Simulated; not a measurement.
## CuBiSeO (P4/nmm): G0W0 under other settings

Aim: change settings of a G0W0 run on CuBiSeO (P4/nmm) and see what moves.

Method: G0W0 on r2SCAN, plane waves, PAW; PAW set soft_1.

In doubt: one-shot GW on d or f shells is unsure, so the values of those runs are not to be relied on.

## 1. The structure

It takes space group P4/nmm (No. 129, tetragonal). The conventional cell has a = 3.922 Å, b = 3.922 Å, c = 8.913 Å, α = 90.00°, β = 90.00°, γ = 90.00°. Nearest to Cu lie 4 Se at 2.50 Å and 4 Cu at 2.77 Å. Nearest to Bi lie 4 O at 2.32 Å and 4 Se at 3.24 Å. Se has 4 Cu at 2.50 Å and 4 Bi at 3.24 Å nearest. O has 4 Bi at 2.32 Å nearest. Farther neighbours and most contacts between anions are not listed.

Coordinates:

```cif
data_structure
_symmetry_space_group_name_H-M 'P4/nmm:1'
_symmetry_Int_Tables_number 129
_cell_length_a 3.9221
_cell_length_b 3.9221
_cell_length_c 8.9133
_cell_angle_alpha 90.000
_cell_angle_beta 90.000
_cell_angle_gamma 90.000
_cell_volume 137.11
loop_
_atom_site_label
_atom_site_type_symbol
_atom_site_symmetry_multiplicity
_atom_site_Wyckoff_symbol
_atom_site_fract_x
_atom_site_fract_y
_atom_site_fract_z
_atom_site_occupancy
Cu1 Cu 2 b 0.00000 0.00000 0.50000 1
Bi1 Bi 2 c 0.00000 0.50000 0.86006 1
Se1 Se 2 c 0.50000 0.00000 0.67313 1
O1 O 2 a 0.50000 0.50000 0.00000 1
```

Geometry: measured lattice cell, ions relaxed with r2SCAN; the structure entry is the Materials Project's. The runs that relaxed it are not among those shown. Spin-orbit coupling is left out unless a step names it.

## 2. The base run: 4×4×2 mesh, 144 empty bands, screening to 60 eV, PAW set soft_1 files

G0W0 replaces the xc potential by the self-energy, built once from these orbitals. Only a window of levels is corrected, while the sums run over the empty bands that the input names. This step takes PAW set soft_1 files.

The input, input.yaml:

```yaml
crystal:
  lattice:
    - [3.9221, 0.0, 0.0]
    - [0.0, 3.9221, 0.0]
    - [0.0, 0.0, 8.9133]
  atoms:
    - { symbol: Cu, position: [0.0, 0.0, 0.5] }
    - { symbol: Cu, position: [0.5, 0.5, 0.5] }
    - { symbol: Bi, position: [0.0, 0.5, 0.8600640328] }
    - { symbol: Bi, position: [0.5, 0.0, 0.1399359672] }
    - { symbol: Se, position: [0.5, 0.0, 0.6731283907] }
    - { symbol: Se, position: [0.0, 0.5, 0.3268716093] }
    - { symbol: O, position: [0.5, 0.5, 0.0] }
    - { symbol: O, position: [0.0, 0.0, 0.0] }
kpoints:
  mp_grid: { grid: [4, 4, 2] }
hamiltonian:
  xc: r2scan
  pseudopotentials: { kind: paw, paw: { folder: soft_1 } }
scf:
  occupations: { method: fixed }
gw:
  n_empty_bands: 144
  ecut_chi: 60
  qp_bands: [v2, c2]
  qp_kpoints: band_edges
  screening: { model: contour_deformation }
```

Launch:

```console
dft run input.yaml --threads 24 --pin off --max-ram 82944MiB --backend cuda --events-out ev --progress --plain --runs-dir out --devices 1 --max-vram 78GiB
```

Numbers of over 12 decimals in the logs are rounded to 6 here.

Log:

```text
GPUs: using 1 of 1 available (devices: 1).
Engine: dft, aarch64-unknown-linux-gnu
Pseudopotentials: kind: paw
Pseudopotential: Cu, paw, valence charge 19, recommended cutoff 500 eV (meta_gga), soft_1/Cu.paw
Pseudopotential: Bi, paw, valence charge 15, recommended cutoff 500 eV (meta_gga), soft_1/Bi.paw
Pseudopotential: Se, paw, valence charge 16, recommended cutoff 500 eV (meta_gga), soft_1/Se.paw
Pseudopotential: O, paw, valence charge 6, recommended cutoff 500 eV (meta_gga), soft_1/O.paw
Functional definition: r2SCAN
  parameter k0 = 0.174
  parameter k1 = 0.065
  parameter a1 = 4.9479
  exchange = r2scan_x(k0 = k0, k1 = k1, a1 = a1)
  correlation = r2scan_c
[...]
Crystal: 8 atoms, lattice volume = 137.112 Å³
Basis set: ecut = 500 eV, 3465 PW (Γ), exchange–correlation on 120×120×288 points (64 copies of the dense FFT grid, shifted against one another)
Bands: 68, of which v1, the nominal top of the filled ones, is band 56 counted from 1 (55 counted from 0)
Symmetry: 16 space group operations
Space group: P4/nmm (ITA 129), of the structure as read, at distance tolerance 5.2e-5 Å
k-points: 12 of 32
Non-local potential: Cu, projectors of the file, l = 0: 3, l = 1: 2, l = 2: 3, l = 3: 1
Non-local potential: Bi, projectors of the file, l = 0: 2, l = 1: 2, l = 2: 2, l = 3: 1
Non-local potential: Se, projectors of the file, l = 0: 2, l = 1: 2, l = 2: 3, l = 3: 1
Non-local potential: O, projectors of the file, l = 0: 2, l = 1: 2, l = 2: 1
PAW form: soft (Blöchl's): semilocal exchange-correlation on the pseudo side does not see the compensation charge
PAW frozen core: Cu, regenerated for the run's functional (the file was generated under x = pbe(κ = 0.804, μ = 0.219515), c = pbe(β = 0.066725))
PAW frozen core: Bi, regenerated for the run's functional (the file was generated under x = pbe(κ = 0.804, μ = 0.219515), c = pbe(β = 0.066725))
PAW frozen core: Se, regenerated for the run's functional (the file was generated under x = pbe(κ = 0.804, μ = 0.219515), c = pbe(β = 0.066725))
PAW frozen core: O, regenerated for the run's functional (the file was generated under x = pbe(κ = 0.804, μ = 0.219515), c = pbe(β = 0.066725))
PAW one-centre angular grid: Cu, 590 points (default); XC on 160 Gauss nodes
PAW one-centre angular grid: Bi, 590 points (default); XC on 160 Gauss nodes
PAW one-centre angular grid: Se, 590 points (default); XC on 160 Gauss nodes
[...]
Initial density: superposition of atomic densities (chi_scale 0.1, normalization cell, long waves 63 % of neutral atoms (reshape's long-wave potential 1.63 eV rms, cloud 2.68 Å wide))
Initial wavefunctions: pseudopotential atomic-orbital guess
[...]
Functional: x = r2scan, c = r2scan; τ floored in thin density (d = 2e-4 eV/Å³)
[...]
SCF 1 converged in 12 iterations: F = -50183.140519 eV  dr2 = 4.51e-8
[...]
SCF converged after 12 iterations
[...]
--- G₀W₀: contour deformation, 8 samples at zero and on the imaginary axis and 1 off it, 32 q-points, 144 empty bands' worth ---
  eigenvalues of the whole cell's RPA ε∞ on this k-mesh (on a slab, of 1 + 4πα/V) = 11.4564, 19.9222, 19.9222; static W/v taken at q = 0 is 0.057053
  bands read: the sum over 200 bands ends inside a degenerate multiplet in 1 slot, whose members it reads at an even weight; the widest, k=0: bands 200 to 201 (counted from 1) at 1/2 each
  gw.qp_kpoints: band_edges: 10 of 12 stored k-points solved, in 1 pass; an edge of the gap read off the rows below is read off those points alone
    valence top: of the k-points left out ik 8 came nearest to being solved in a further pass, in band 56 (counted from 1, as in the quasiparticle table): it holds the edge there only if its correction is more favourable than any solved in that band by at least 0.932 eV; those differ by 0.165 eV
    conduction bottom: of the k-points left out ik 11 came nearest to being solved in a further pass, in band 58 (counted from 1, as in the quasiparticle table): it holds the edge there only if its correction is more favourable than any solved in that band by at least 1.335 eV; those differ by 0.194 eV
  `?` marks the rows in doubt; gw_qp.tsv's column doubts and the gw_qp event give each row's grounds
    ik  band        ε_KS         Σx   Σc(E_QP)       V_xc       Z   E_QP_lin       E_QP  E_QP is
     0    55     11.8481   -30.9947     4.5513   -26.4093  0.6980    11.8140    11.8141  root
     0    56     11.8481   -30.9947     4.5513   -26.4093  0.6980    11.8140    11.8141  root
     0    57     12.8093   -11.4220    -3.2174   -14.9672  0.7725    13.1463    13.1371  root
     0    58     13.4583   -10.7809    -3.3108   -14.4525  0.7675    13.8315    13.8191  root
     1    55     12.1668   -31.8015     4.6130   -27.1929  0.7030    12.1712    12.1712  root
     1    56     12.1668   -31.8015     4.6130   -27.1929  0.7030    12.1712    12.1712  root
     1    57     12.7858    -9.6906    -3.5192   -13.5600  0.7772    13.1472    13.1361  root
     1    58     12.9063   -15.8924    -2.3411   -18.5212  0.7581    13.2002    13.1940  root
[...]
2    57     14.0265   -11.7236    -3.3369   -15.5210  0.7614    14.5148    14.4869  root ?
     2    58     14.4486   -10.9180    -3.6777   -15.0559  0.7614    14.9364    14.9087  root ?
[...]
3    58     14.3928   -13.5077    -3.2024   -17.1842  0.7542    14.8979    14.8669  root ?
[...]
4    57     14.4679   -11.3649    -3.5157   -15.3531  0.7574    14.9717    14.9403  root ?
     4    58     14.4679   -11.3649    -3.5157   -15.3531  0.7574    14.9717    14.9403  root ?
[...]
7    58     14.8911   -11.2270    -3.6262   -15.3349  0.7530    15.4065    15.3727  root ?
[...]
10    55     11.0444   -43.6149     7.7133   -35.7419  0.6363    10.8826    10.8847  root
    10    56     11.0444   -43.6149     7.7133   -35.7419  0.6363    10.8826    10.8847  root
    10    57     13.1656   -14.7349    -2.5261   -17.5710  0.7592    13.4832    13.4757  root
    10    58     13.1656   -14.7349    -2.5261   -17.5710  0.7592    13.4832    13.4757  root
```

It took 4.1 s on 1 × NVIDIA GB200 (shared by 2 runs) with 24 threads of Arm Neoverse V2, shared host; peak memory 1.7 GiB; 18 s of CPU time.

Numbers from this step:

```yaml
bands_summed: 200
rpa_eps_infinity_on_this_mesh_eigenvalues: 11.46, 19.92, 19.92
plane_waves_in_the_screening_matrix: 159
q_points_in_the_mesh: 32
g0w0_gap_on_the_mesh: 0.9329 eV
k_of_the_valence_top: 0, 0.25, -0.5
k_of_the_conduction_bottom: 0, 0, -0.5
starting_gap_on_the_mesh: 0.5878 eV
z_at_the_valence_top: 0.7039
z_at_the_conduction_bottom: 0.7772
least_direct_g0w0_gap_on_the_computed_points: 0.9649 eV
```

The gap on the mesh goes from 0.59 eV to 0.93 eV, a correction of +0.35 eV. Between the two edge states, bare exchange in place of the xc potential would open the gap by 8.48 eV, and correlation takes back 8.13 eV.

## 3. Variant: guard bands

Changes to input.yaml since step 2:

```diff
@@ -22,4 +22,4 @@
 gw:
-  n_empty_bands: 144
-  ecut_chi: 60
+  n_empty_bands: 222
+  ecut_chi: 80
   qp_bands: [v2, c2]
@@ -27 +27,2 @@
   screening: { model: contour_deformation }
+  n_guard_bands: 0
```

Log:

```text
GPUs: using 1 of 1 available (devices: 1).
[...]
Crystal: 8 atoms, lattice volume = 137.112 Å³
Basis set: ecut = 500 eV, 3465 PW (Γ), exchange–correlation on 120×120×288 points (64 copies of the dense FFT grid, shifted against one another)
Bands: 68, of which v1, the nominal top of the filled ones, is band 56 counted from 1 (55 counted from 0)
[... 1 set-up line as in the run before ...]
[...]
k-points: 12 of 32
[...]
SCF iter   1: F=—  HF=-50190.386238 eV  |F-HF|=—  |Δ(HF+E_count)|=         —  Δρ=1.01e-1  dr2=4.84e1  dr2_τ=1.03e-1  ethr=3.10e-3  ⟨swp⟩=4.8  Hψ=2478  notcnv=0  defer=115
[...]
SCF iter   6: F=—  HF=-50183.141628 eV  |F-HF|=—  |Δ(HF+E_count)|=   1.81e-2  Δρ=3.64e-3  dr2=2.38e-2  dr2_τ=4.04e-4  ethr=8.47e-5  ⟨swp⟩=2.2  Hψ=1085  notcnv=0  defer=120
[...]
SCF iter  10: F=—  HF=-50183.140519 eV  |F-HF|=—  |Δ(HF+E_count)|=   2.05e-5  Δρ=5.74e-5  dr2=3.80e-6  dr2_τ=6.16e-8  ethr=6.23e-8  ⟨swp⟩=2.0  Hψ=944  notcnv=0  defer=67
[...]
SCF 1 converged in 12 iterations: F = -50183.140519 eV  dr2 = 4.51e-8
[...]
SCF converged after 12 iterations
[...]
0    55     11.8481   -30.9947     4.5976   -26.4093  0.6957    11.8603    11.8603  root
     0    56     11.8481   -30.9947     4.5976   -26.4093  0.6957    11.8603    11.8603  root
     0    57     12.8093   -11.4220    -3.3234   -14.9672  0.7712    13.0345    13.0311  root
     0    58     13.4583   -10.7809    -3.4396   -14.4525  0.7664    13.6941    13.6903  root
     1    55     12.1668   -31.8015     4.6546   -27.1929  0.7004    12.2127    12.2129  root
     1    56     12.1668   -31.8015     4.6546   -27.1929  0.7004    12.2127    12.2129  root
     1    57     12.7858    -9.6906    -3.6590   -13.5600  0.7764    12.9992    12.9962  root
     1    58     12.9063   -15.8924    -2.3932   -18.5212  0.7564    13.1456    13.1419  root
[...]
10    55     11.0444   -43.6149     7.8911   -35.7419  0.6340    11.0624    11.0625  root
    10    56     11.0444   -43.6149     7.8911   -35.7419  0.6340    11.0624    11.0625  root
    10    57     13.1656   -14.7349    -2.5924   -17.5710  0.7578    13.4134    13.4094  root
    10    58     13.1656   -14.7349    -2.5924   -17.5710  0.7578    13.4134    13.4094  root
```

Elapsed: 5.2 s, on 1 × NVIDIA GB200 (shared by 2 runs) with 24 threads; peak memory 1.8 GiB; 19 s of CPU time.

The G0W0 gap on the mesh is 0.755 eV.

Against the base:

```csv
setting,base,variant
empty bands,144,222
screening cutoff (eV),60,80
n guard bands,-,0
```

```csv
quantity,variant,base
starting gap on the mesh,0.588,0.588
G0W0 gap on the mesh,0.755,0.933
least direct G0W0 gap on the computed points,0.783,0.965
Z at the valence top,0.701,0.704
Z at the conduction bottom,0.776,0.777
```

## 4. What came out

* base: 0.93 eV, 4.1 s
* guard bands: 0.75 eV, 5.2 s

In words: Guard bands: the gap moves by −0.18 eV. The variant differs from the base in empty bands, screening cutoff and n guard bands together, so the change can't be laid to one of them. All runs here use a coarse mesh and modest cutoffs; they test settings and are not final values. The 4×4×2 mesh is coarse for this cell (its supercell is 16 Å along the shortest edge). The RPA ε∞ on it, from the r2SCAN start, is 11.46 and 19.92; such meshes misread the long-range screening, most where the gap is narrow. Where an edge is built on 6p states of lead, bismuth or thallium, scalar-relativistic gaps usually stand too wide, by a few tenths to over one eV. With atoms this heavy and so narrow a gap, spin-orbit coupling can invert the bands. These scalar-relativistic gaps are then model values, not to be set against experiment, and a spin-orbit change taken from DFT can't simply be added.

[Paths, hosts, dates, memory and timing lines, banners, echoed tables and standing remarks are left out of the program output.]

[Logs are printed without paths, hosts, clocks, repeated set-up lines and the standing remarks that a program may print on its own settings, such as how far it seeks lower states.]

[Runs of the session that timed out or met a known fault of the program may be left out.]

[Cells called generated may have been cut or substituted from an entry of the Crystallography Open Database or the Materials Project.]

[Hosts, paths, dates, database ids (printed as entryN), source tags and the programs' standing remarks are cut or masked in the printed files.]
